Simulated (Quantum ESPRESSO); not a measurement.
# Bands by layer and vacuum level of the (311) face of fcc Al (9-atom slab), part 5 of 9

Wanted: the bands by layer, the work function or ionisation potential, and valence spectra of the (311) face of fcc Al (9-atom slab).

Quantum ESPRESSO 7.5; DFT, PBEsol, plane waves, ultrasoft GBRV pseudopotentials, scalar-relativistic.

So far, work function, upper face (eV): step 5 (planar potential and vacuum level) 4.36.

### Step 6. Projected DOS and spectra (continued)

Share of each shell in the spectrum's area (%), by photon energy:

| shell | 21.2 eV | 100 eV | 1486.7 eV | 2150 eV | 9251.7 eV |
| --- | --- | --- | --- | --- | --- |
| Al 3s | 52.5 | 40.2 | 81.4 | 86.1 | 96.1 |
| Al 3p | 47.5 | 59.8 | 18.6 | 13.9 | 3.9 |

Cross sections used, in Mb an electron:

| shell | 21.2 eV | 100 eV | 1486.7 eV | 2150 eV | 9251.7 eV |
| --- | --- | --- | --- | --- | --- |
| Al 3s | 0.15 | 0.053 | 3.5e-4 | 1.4e-4 | 2.9e-6 |
| Al 3p | 0.070 | 0.040 | 4.0e-5 | 1.2e-5 | 5.9e-8 |

At the Fermi level the DOS is 3.86 states/eV a cell, and on the broadened curves Al 3p holds 70 % of the total there.

### Step 7. Bands by layer

The bands are solved at chosen points on the fixed potential, and their plane-wave coefficients give each state's share by layer.

Contents of bands.in:

```
&control
  calculation = 'bands'
  prefix = 'pes'
  outdir = './tmp'
  pseudo_dir = './pp'
  verbosity = 'high'
/
&system
  ibrav = 0
  nat = 9
  ntyp = 1
  ecutwfc = 40.0
  ecutrho = 200.0
  occupations = 'smearing'
  nbnd = 23
  smearing = 'fd'
  degauss = 0.00367
/
&electrons
  conv_thr = 9e-09
  mixing_beta = 0.3
  electron_maxstep = 120
  mixing_mode = 'local-TF'
  diago_full_acc = .true.
/
ATOMIC_SPECIES
Al 26.9815 al_pbesol_v1.uspp.F.UPF
CELL_PARAMETERS angstrom
 2.863506460 0.000000000 0.000000000
 -4.295259700 4.748587130 0.000000000
 0.000000000 0.000000000 25.768024610
ATOMIC_POSITIONS crystal
Al 0.637243520 0.758162350 0.687110760
Al 0.454201050 0.302800700 0.644564870
Al 0.272228070 0.848152050 0.593479260
Al 0.090909090 0.393939390 0.547384430
Al 0.909090910 0.939393940 0.500000000
Al 0.727272730 0.484848480 0.452615570
Al 0.545948820 0.030632550 0.406520710
Al 0.363981570 0.575987710 0.355435160
Al 0.180941950 0.120627960 0.312889340
K_POINTS crystal
46
 0.50000000 0.00000000 0.00000000 1
 0.46428571 0.00000000 0.00000000 1
 0.42857143 0.00000000 0.00000000 1
 0.39285714 0.00000000 0.00000000 1
 0.35714286 0.00000000 0.00000000 1
 0.32142857 0.00000000 0.00000000 1
 ! [... 38 more points ...]
 0.40000000 -0.40000000 0.00000000 1
 0.45000000 -0.45000000 0.00000000 1
```

Command:

```
OMP_NUM_THREADS=1 mpirun -n 8 pw.x -nk 8 -in bands.in > bands.out
```

The program printed:

```text
[banner, memory and clock lines left out]
Program PWSCF v.7.5 starts

          URL

     Atomic positions and unit cell read from directory:
     ./tmp/pes.save/

     Message from routine setup:
     using ibrav=0 with symmetry is DISCOURAGED, use correct ibrav instead

     G-vector sticks info

     bravais-lattice index     =            0
     lattice parameter (alat)  =       5.4112  a.u.
     unit-cell volume          =    2364.5054 (a.u.)^3
     number of atoms/cell      =            9
     number of atomic types    =            1
     number of electrons       =        27.00
     number of Kohn-Sham states=           23
     kinetic-energy cutoff     =      40.0000  Ry
     charge density cutoff     =     200.0000  Ry
     Exchange-correlation= SLA  PW   PSX  PSC
                           (   1   4  10   8   0   0   0)

     celldm(1)=   5.411243  celldm(2)=   0.000000  celldm(3)=   0.000000
     celldm(4)=   0.000000  celldm(5)=   0.000000  celldm(6)=   0.000000

     crystal axes: (cart. coord. in units of alat)
               a(1) = (   1.000000   0.000000   0.000000 )
               a(2) = (  -1.500000   1.658312   0.000000 )
               a(3) = (   0.000000   0.000000   8.998766 )

     reciprocal axes: (cart. coord. in units 2 pi/alat)
               b(1) = (  1.000000  0.904534 -0.000000 )
               b(2) = (  0.000000  0.603023  0.000000 )
               b(3) = (  0.000000 -0.000000  0.111126 )

     PseudoPot. # 1 for Al read from file:
     ./pp/al_pbesol_v1.uspp.F.UPF
     Pseudo is Ultrasoft + core correction, Zval =  3.0
     Generated by new atomic code, or converted to UPF format
     Using radial grid of  893 points,  3 beta functions with:
                l(1) =   0
                l(2) =   1
                l(3) =   2
     Q(r) pseudized with  8 coefficients,  rinner =    0.900   0.900   0.900
                                                       0.900   0.900

     atomic species   valence    mass     pseudopotential
     Al                3.00    26.98150     Al( 1.00)

      2 Sym. Ops. (no inversion) found

                                    s                        frac. trans.

      isym =  1     identity

 cryst.   s( 1) = (     1          0          0      )
                  (     0          1          0      )
                  (     0          0          1      )

 cart.    s( 1) = (  1.0000000  0.0000000  0.0000000 )
                  (  0.0000000  1.0000000  0.0000000 )
                  (  0.0000000  0.0000000  1.0000000 )

      isym =  2     inv. 180 deg rotation - cart. axis [1,0,0]

 cryst.   s( 2) = (    -1          0          0      )
                  (     3          1          0      )
                  (     0          0          1      )

 cart.    s( 2) = ( -1.0000000 -0.0000000  0.0000000 )
                  (  0.0000000  1.0000000  0.0000000 )
                  (  0.0000000  0.0000000  1.0000000 )

   Cartesian axes

     site n.     atom                  positions (alat units)
         1        Al     tau(   1) = (  -0.5000000   1.2572697   6.1831490  )
         2        Al     tau(   2) = (  -0.0000000   0.5021380   5.8002884  )
         3        Al     tau(   3) = (  -1.0000000   1.4065007   5.3405810  )
         4        Al     tau(   4) = (  -0.5000000   0.6532744   4.9257844  )
         5        Al     tau(   5) = (  -0.5000000   1.5578082   4.4993830  )
         6        Al     tau(   6) = (   0.0000000   0.8040301   4.0729816  )
         7        Al     tau(   7) = (   0.5000000   0.0507983   3.6581847  )
         8        Al     tau(   8) = (  -0.5000000   0.9551673   3.1984778  )
         9        Al     tau(   9) = (   0.0000000   0.2000388   2.8156180  )

   Crystallographic axes

     site n.     atom                  positions (cryst. coord.)
         1        Al     tau(   1) = (  0.6372435  0.7581624  0.6871108  )
         2        Al     tau(   2) = (  0.4542011  0.3028007  0.6445649  )
         3        Al     tau(   3) = (  0.2722281  0.8481521  0.5934793  )
         4        Al     tau(   4) = (  0.0909091  0.3939394  0.5473844  )
         5        Al     tau(   5) = (  0.9090909  0.9393939  0.5000000  )
         6        Al     tau(   6) = (  0.7272727  0.4848485  0.4526156  )
         7        Al     tau(   7) = (  0.5459488  0.0306326  0.4065207  )
         8        Al     tau(   8) = (  0.3639816  0.5759877  0.3554352  )
         9        Al     tau(   9) = (  0.1809420  0.1206280  0.3128893  )

     number of k points=    46  Fermi-Dirac smearing, width (Ry)=  0.0037
                       cart. coord. in units 2pi/alat
        k(    1) = (   0.5000000   0.4522671   0.0000000), wk =   0.0434783
        k(    2) = (   0.4642857   0.4199623   0.0000000), wk =   0.0434783
        k(    3) = (   0.4285714   0.3876575   0.0000000), wk =   0.0434783
        k(    4) = (   0.3928571   0.3553527   0.0000000), wk =   0.0434783
        k(    5) = (   0.3571429   0.3230479   0.0000000), wk =   0.0434783
        k(    6) = (   0.3214286   0.2907432   0.0000000), wk =   0.0434783
        k(    7) = (   0.2857143   0.2584384   0.0000000), wk =   0.0434783
        k(    8) = (   0.2500000   0.2261336   0.0000000), wk =   0.0434783
        k(    9) = (   0.2142857   0.1938288   0.0000000), wk =   0.0434783
        k(   10) = (   0.1785714   0.1615240   0.0000000), wk =   0.0434783
        k(   11) = (   0.1428571   0.1292192   0.0000000), wk =   0.0434783
        k(   12) = (   0.1071429   0.0969144   0.0000000), wk =   0.0434783
        k(   13) = (   0.0714286   0.0646096   0.0000000), wk =   0.0434783
        k(   14) = (   0.0357143   0.0323048   0.0000000), wk =   0.0434783
        k(   15) = (   0.0000000   0.0000000   0.0000000), wk =   0.0434783
        k(   16) = (   0.0000000   0.0502519   0.0000000), wk =   0.0434783
[...]
cryst. coord.
[...]
k(   39) = (   0.1000000  -0.1000000   0.0000000), wk =   0.0434783
        k(   40) = (   0.1500000  -0.1500000   0.0000000), wk =   0.0434783
        k(   41) = (   0.2000000  -0.2000000   0.0000000), wk =   0.0434783
        k(   42) = (   0.2500000  -0.2500000   0.0000000), wk =   0.0434783
        k(   43) = (   0.3000000  -0.3000000   0.0000000), wk =   0.0434783
        k(   44) = (   0.3500000  -0.3500000   0.0000000), wk =   0.0434783
        k(   45) = (   0.4000000  -0.4000000   0.0000000), wk =   0.0434783
        k(   46) = (   0.4500000  -0.4500000   0.0000000), wk =   0.0434783

     Dense  grid:   112915 G-vectors     FFT dimensions: (  25,  60, 225)

     Smooth grid:    80763 G-vectors     FFT dimensions: (  24,  50, 200)

     Dynamical RAM for                 wfc:       3.54 MB

     Dynamical RAM for     wfc (w. buffer):       3.54 MB

     Dynamical RAM for           str. fact:       1.72 MB

     Dynamical RAM for           local pot:       0.00 MB

     Dynamical RAM for          nlocal pot:      12.48 MB

     Dynamical RAM for                qrad:       0.32 MB

     Dynamical RAM for          rho,v,vnew:      12.89 MB

     Dynamical RAM for           G-vectors:       7.08 MB

     Dynamical RAM for          h,s,v(r/c):       0.10 MB

     Dynamical RAM for          <psi|beta>:       0.03 MB

     Dynamical RAM for                 psi:       7.09 MB

     Dynamical RAM for                hpsi:       7.09 MB

     Dynamical RAM for                spsi:       7.09 MB

     Dynamical RAM for      wfcinit/wfcrot:       7.10 MB

     Dynamical RAM for           addusdens:      16.37 MB

     The potential is recalculated from file :
     ./tmp/pes.save/charge-density

     negative rho (up, down):  3.231E-04 0.000E+00
     Starting wfcs are   36 randomized atomic wfcs

     Band Structure Calculation
     Davidson diagonalization with overlap

     Computing kpt #:     1  of     6 on this pool

     Computing kpt #:     2  of     6 on this pool

     Computing kpt #:     3  of     6 on this pool

     Computing kpt #:     4  of     6 on this pool

     Computing kpt #:     5  of     6 on this pool

     Computing kpt #:     6  of     6 on this pool

     ethr =  3.33E-11,  avg # of iterations = 55.6

     End of band structure calculation

          k = 0.5000 0.4523 0.0000 ( 10042 PWs)   bands (ev):

    -5.1119  -5.0990  -4.3331  -4.2414  -3.1170  -3.0654  -2.1426  -2.0097
    -1.5147  -1.4652  -1.3690  -0.7743   0.1565   0.2869   0.5449   0.5966
     1.9509   1.9862   2.3994   2.6554   3.7605   3.8446   4.2737

          k = 0.4643 0.4200 0.0000 ( 10032 PWs)   bands (ev):

    -5.5199  -4.7054  -4.6113  -3.7929  -3.5104  -3.0679  -2.6002  -2.2605
    -1.9163  -1.2616  -0.9092  -0.6140   0.1135   0.1382   0.8898   1.1430
     1.4070   2.0380   2.7379   2.9244   3.3504   3.8524   4.2877

          k = 0.4286 0.3877 0.0000 ( 10032 PWs)   bands (ev):

    -5.8545  -5.0419  -4.0521  -4.0353  -3.8662  -3.2500  -3.1510  -2.4233
    -2.0099  -1.7686  -0.7231  -0.3928   0.1716   0.7313   1.1193   1.4857
     1.7305   2.2179   2.4619   3.2921   3.6487   4.1548   4.2236

          k = 0.3929 0.3554 0.0000 ( 10039 PWs)   bands (ev):

    -6.1091  -5.3138  -4.9441  -4.3003  -3.9200  -3.3889  -3.0628  -2.5789
    -2.2502  -1.4621  -1.2933  -0.1754   0.2594   0.6738   1.6021   1.9343
     2.1445   2.4671   2.9838   3.6103   4.0414   4.3355   4.4743

          k = 0.3571 0.3230 0.0000 ( 10051 PWs)   bands (ev):

    -6.2855  -5.8382  -5.4465  -5.0252  -4.2138  -3.8161  -2.6615  -2.5252
    -2.1206  -1.8408  -0.6565  -0.4102  -0.0172   0.9402   1.3256   2.0358
     2.8716   3.2469   3.8705   4.0563   4.1174   4.4290   4.8227

          k = 0.3214 0.2907 0.0000 ( 10065 PWs)   bands (ev):

    -6.6094  -6.3715  -5.7801  -5.5514  -4.5477  -4.3325  -2.8684  -2.6042
    -1.8678  -1.0769  -0.7288  -0.4983   0.1340   0.9039   1.6568   1.7428
     3.4641   3.7786   3.9003   4.2138   4.6625   5.1424   5.4145

          k = 0.2857 0.2584 0.0000 ( 10093 PWs)   bands (ev):

    -7.2970  -6.5272  -6.3165  -5.6293  -5.1554  -4.4086  -3.4474  -2.7067
    -1.3492  -0.9992  -0.5919  -0.1713   0.4672   0.9700   1.4222   2.5212
     3.1754   3.7030   4.2000   4.4571   4.7472   5.1390   5.3535

          k = 0.2500 0.2261 0.0000 ( 10113 PWs)   bands (ev):

    -7.9125  -7.0925  -6.2886  -5.9279  -5.3884  -4.5139  -3.8629  -2.7712
    -1.7905  -0.6977  -0.0348   0.0796   0.7339   1.2369   1.8276   2.7893
     2.9563   3.5394   3.8471   3.9993   4.7332   4.9610   5.1791

          k = 0.2143 0.1938 0.0000 ( 10107 PWs)   bands (ev):

[...]
2.6982   3.2419   3.4633   3.9737   4.6255   4.8653   5.1226

          k = 0.1786 0.1615 0.0000 ( 10123 PWs)   bands (ev):

[...]
2.7708   3.1603   3.3178   4.0811   4.7640   4.8236   5.3204

          k = 0.1429 0.1292 0.0000 ( 10155 PWs)   bands (ev):

[...]
2.9694   3.1080   4.0712   4.1314   4.8494   5.0311   5.2995

          k = 0.1071 0.0969 0.0000 ( 10149 PWs)   bands (ev):

[...]
2.9619   3.1590   4.4648   4.6685   4.8968   5.2222   5.4604

          k = 0.0714 0.0646 0.0000 ( 10160 PWs)   bands (ev):

[...]
2.6819   3.4806   4.0150   4.4954   5.3169   5.4323   5.8184

          k = 0.0357 0.0323 0.0000 ( 10167 PWs)   bands (ev):

[...]
2.4995   3.3427   4.0493   4.3868   5.1377   5.2979   5.4700

          k = 0.0000 0.0000 0.0000 ( 10165 PWs)   bands (ev):

[...]
2.3866   3.1128   4.2984   4.5058   4.7169   5.2657   5.3710

          k = 0.0000 0.0503 0.0000 ( 10158 PWs)   bands (ev):

[...]
2.5472   3.4871   3.8511   4.3853   5.2370   5.3083   5.6375

[...]
k = 0.1000 0.0302 0.0000 ( 10148 PWs)   bands (ev):

[...]
2.6159   3.4384   4.1876   4.5245   5.2022   5.4260   5.4732

          k = 0.1500 0.0452 0.0000 ( 10144 PWs)   bands (ev):

[...]
2.8000   3.6702   3.8849   4.2766   4.5892   4.7948   4.8894

          k = 0.2000 0.0603 0.0000 ( 10144 PWs)   bands (ev):

[...]
2.4974   2.9838   3.3924   3.6407   4.0088   4.0588   4.5188

          k = 0.2500 0.0754 0.0000 ( 10122 PWs)   bands (ev):

[...]
2.0059   2.6015   2.6962   2.9672   3.2427   3.8845   4.0280

          k = 0.3000 0.0905 0.0000 ( 10109 PWs)   bands (ev):

    -8.1849  -7.3501  -6.1181  -4.4551  -3.7095  -2.9648  -2.3500  -1.7081
    -0.7084  -0.3981  -0.1678   0.0015   0.2233   0.9648   1.3864   1.4543
     1.6065   1.9373   2.2754   2.6482   3.0237   3.4905   3.5428

          k = 0.3500 0.1055 0.0000 ( 10085 PWs)   bands (ev):

    -7.5539  -6.7223  -5.4962  -3.8498  -3.4111  -2.6522  -1.9136  -1.7594
    -1.4343  -1.0756  -0.1210   0.0713   0.2980   0.8439   0.9203   1.1781
     1.8139   1.9189   2.0193   2.5640   2.7336   3.2657   3.6579

          k = 0.4000 0.1206 0.0000 ( 10071 PWs)   bands (ev):

    -6.8291  -6.0015  -4.7830  -3.1837  -3.0325  -3.0008  -2.2962  -2.2094
    -1.1977  -1.1133  -1.0567  -0.3318   0.4066   0.4691   0.8371   1.0035
     1.6628   2.0270   2.4238   2.5862   3.0266   3.2838   3.5891

          k = 0.4500 0.1357 0.0000 ( 10030 PWs)   bands (ev):

    -6.0122  -5.1897  -4.1202  -3.9696  -3.3012  -2.6098  -2.3626  -2.0689
    -1.8721  -1.3960  -0.6183  -0.4831  -0.2743  -0.0434   0.8196   1.3718
     1.4763   1.7343   2.5954   3.0381   3.3140   3.5117   3.8533

     XML data file, pseudopotentials, collected wavefunctions

                                        0.00s GPU  (     395 calls)
```

Run time: 29 s. Hardware: 8 MPI ranks of Arm Neoverse V2, shared host.

A(k,E), total over k along the path and E. Zero: Fermi level.

Values in eV⁻¹, 12 rows by 16 columns, each cell a mean:
```
1.85 1.42 2.54 2.50 1.21 1.60 1.16 2.56 2.34 2.69 2.80 2.15 1.34 1.46 2.96 2.46
2.45 1.85 1.29 1.25 1.19 1.70 2.19 2.90 3.19 1.90 1.75 1.61 1.36 1.60 2.89 2.49
2.06 1.68 2.23 1.54 1.29 1.25 0.44 2.41 3.06 2.03 1.03 1.05 1.02 1.03 2.97 2.03
2.73 1.53 1.59 2.06 1.72 1.69 1.73 2.81 3.50 2.08 1.37 1.96 1.95 1.89 2.47 2.72
1.84 2.02 1.64 1.20 1.70 1.47 1.14 2.71 2.71 2.06 0.94 1.40 1.53 1.77 2.46 2.14
2.11 1.43 1.00 2.04 1.64 1.54 1.42 2.85 3.17 1.09 1.25 1.37 1.82 1.93 1.67 2.70
2.54 2.13 0.87 0.84 2.37 1.21 1.70 2.92 1.93 1.27 1.00 1.10 2.24 2.09 1.50 2.72
2.23 1.62 1.18 1.17 1.72 0.77 1.11 1.54 0.79 0.89 0.58 0.71 1.79 1.69 1.62 2.32
2.25 1.56 1.11 1.38 2.12 1.56 1.03 1.33 1.19 1.38 1.38 1.50 2.04 2.00 1.32 1.38
1.92 1.56 1.38 1.36 0.61 0.92 1.72 1.17 0.39 1.30 0.87 1.02 0.61 0.22 0.71 1.41
0.99 1.92 1.61 1.59 0.42 1.58 0.77 1.02 0.90 1.66 1.57 1.82 0.46 0.88 0.56 0.91
0.14 1.44 1.65 0.36 0.76 0.87 1.14 0.77 0.82 0.80 1.74 0.89 0.75 0.28 0.87 0.59
```
Columns: k along the path (Å⁻¹) from 0 to 5.27 (not evenly spaced); rows upwards: E (eV) from -7.7 to 2.44.

A(k,E), top over k along the path and E. Zero: Fermi level.

Ten even steps from '0' (0.02 eV⁻¹) to '9' (1.57 eV⁻¹), each cell a mean:
```
344246723222056458466333327573
643148433345346664566643336665
665113213263686975144422213655
363534233124355485212233466865
353344241511037665420232124743
543445522230237653532421225565
843331434243475965321444343666
235344556631346766431346555844
444741132431366544213342224335
421523243113257732212023234273
733221644542466852243444452438
555123144422365542231244653356
356310026321544124103217411453
542332123113224021200022534344
352112524310141212123324234133
364033243343030132340342552213
624520233321641015212243210206
333223310213232002101110001021
225345200021121201333310001113
012631310143012033442420120110
002332023232402201423123200220
000312000003001220254000002120
```
Columns: k along the path (Å⁻¹) from 0 to 5.27 (not evenly spaced); rows upwards: E (eV) from -7.7 to 2.44.

A(k,E), middle over k along the path and E. Zero: Fermi level.

Ten even steps from '0' (0.02 eV⁻¹) to '9' (1.58 eV⁻¹), each cell a mean:
```
124134511111043236344121113342
322134211225123343444321126443
333012101141354555124211113443
233333111012234343214111134643
232233120212026454230111012532
342226311110125562321410113453
631221212131365752211222122445
222141422330235553410122233743
332320111210134424101221114423
321311322211125533000011114162
522110433220245861111242342435
743312142311496731110122363338
336210023410355322001114320134
533221122001223010100021412174
333111315210022132112215211331
183023123122020121330222655422
232420022310341014112123111113
422111130113321001101010001022
612112410110320202122220001005
134223410132030023231420010011
015564012131312000411312100111
000512000002003000115000001030
```
Columns: k along the path (Å⁻¹) from 0 to 5.27 (not evenly spaced); rows upwards: E (eV) from -7.7 to 2.44.

Peaks of A(k,E) at the labelled points: for each region the eleven nearest the zero at most, each over 6 % of that point's highest, and the highest may be left out; weight and spread sum the levels within three half widths or 0.3 eV, so near peaks share levels. Peaks of the spectral function, the first 40 of 136 rows:

| point | weight on | E (eV) | A (1/eV) | weight near the peak | rms spread of levels (eV) |
| --- | --- | --- | --- | --- | --- |
| (½,0) | total | -2.96 | 4.816 | 2 | 0.066 |
| (½,0) | total | -2.88 | 4.872 | 2 | 0.066 |
| (½,0) | total | -2.32 | 7.727 | 3 | 0.06 |
| (½,0) | total | -1.62 | 3.569 | 1 | 0 |
| (½,0) | total | -0.58 | 5.249 | 3 | 0.161 |
| (½,0) | total | -0.28 | 6.613 | 3 | 0.135 |
| (½,0) | total | 1.12 | 6.488 | 2 | 0.018 |
| (½,0) | total | 1.56 | 4.023 | 2 | 0.128 |
| (½,0) | total | 1.8 | 3.836 | 2 | 0.128 |
| (½,0) | top | -3.94 | 2.139 | 0.698 | 0.026 |
| (½,0) | top | -2.86 | 1.318 | 0.465 | 0.063 |
| (½,0) | top | -2.32 | 2.762 | 1.1 | 0.062 |
| (½,0) | top | -1.62 | 1.418 | 0.403 | 0 |
| (½,0) | top | -0.56 | 1.837 | 1.032 | 0.16 |
| (½,0) | top | -0.28 | 2.538 | 1.146 | 0.135 |
| (½,0) | top | 1.12 | 2.282 | 0.701 | 0.018 |
| (½,0) | top | 1.56 | 1.545 | 0.78 | 0.128 |
| (½,0) | top | 1.8 | 1.497 | 0.78 | 0.128 |
| (½,0) | middle | -3.94 | 1.835 | 0.597 | 0.026 |
| (½,0) | middle | -2.98 | 2.501 | 0.973 | 0.063 |
| (½,0) | middle | -2.32 | 1.842 | 0.664 | 0.055 |
| (½,0) | middle | -1.62 | 0.587 | 0.152 | 0 |
| (½,0) | middle | -0.68 | 1.738 | 0.668 | 0.063 |
| (½,0) | middle | -0.28 | 1.401 | 0.658 | 0.138 |
| (½,0) | middle | 1.12 | 1.616 | 0.501 | 0.018 |
| (½,0) | middle | 1.56 | 0.866 | 0.411 | 0.128 |
| (½,0) | middle | 1.8 | 0.778 | 0.411 | 0.128 |
| Γ | total | -3.5 | 5.82 | 2 | 0.039 |
| Γ | total | -3.04 | 3.631 | 1 | 0 |
| Γ | total | -2.36 | 3.567 | 1 | 0 |
| Γ | total | -2 | 3.536 | 1 | 0 |
| Γ | total | -0.88 | 4.305 | 2 | 0.081 |
| Γ | total | -0.76 | 4.393 | 2 | 0.081 |
| Γ | total | -0.38 | 3.582 | 1 | 0 |
| Γ | total | 1.02 | 3.367 | 1 | 0 |
| Γ | total | 1.54 | 3.409 | 1 | 0 |
| Γ | total | 2.26 | 3.311 | 1 | 0 |
| Γ | top | -3.5 | 2.324 | 0.808 | 0.039 |
| Γ | top | -3.04 | 1.284 | 0.351 | 0 |
| Γ | top | -2.36 | 1.226 | 0.341 | 0 |

(Part 5 of 9 ends here.)

[Logs are printed without paths, hosts, clocks, repeated set-up lines and the standing remarks that a program may print on its own settings, such as how far it seeks lower states.]

[Hosts, paths, dates, database ids (printed as entryN), source tags and the programs' standing remarks are cut or masked in the printed files.]

[Maps of the electrostatic potential energy from the unnamed code leave out the sawtooth potential of an applied field or a dipole correction, so their vacuum need not be flat; work functions include it.]
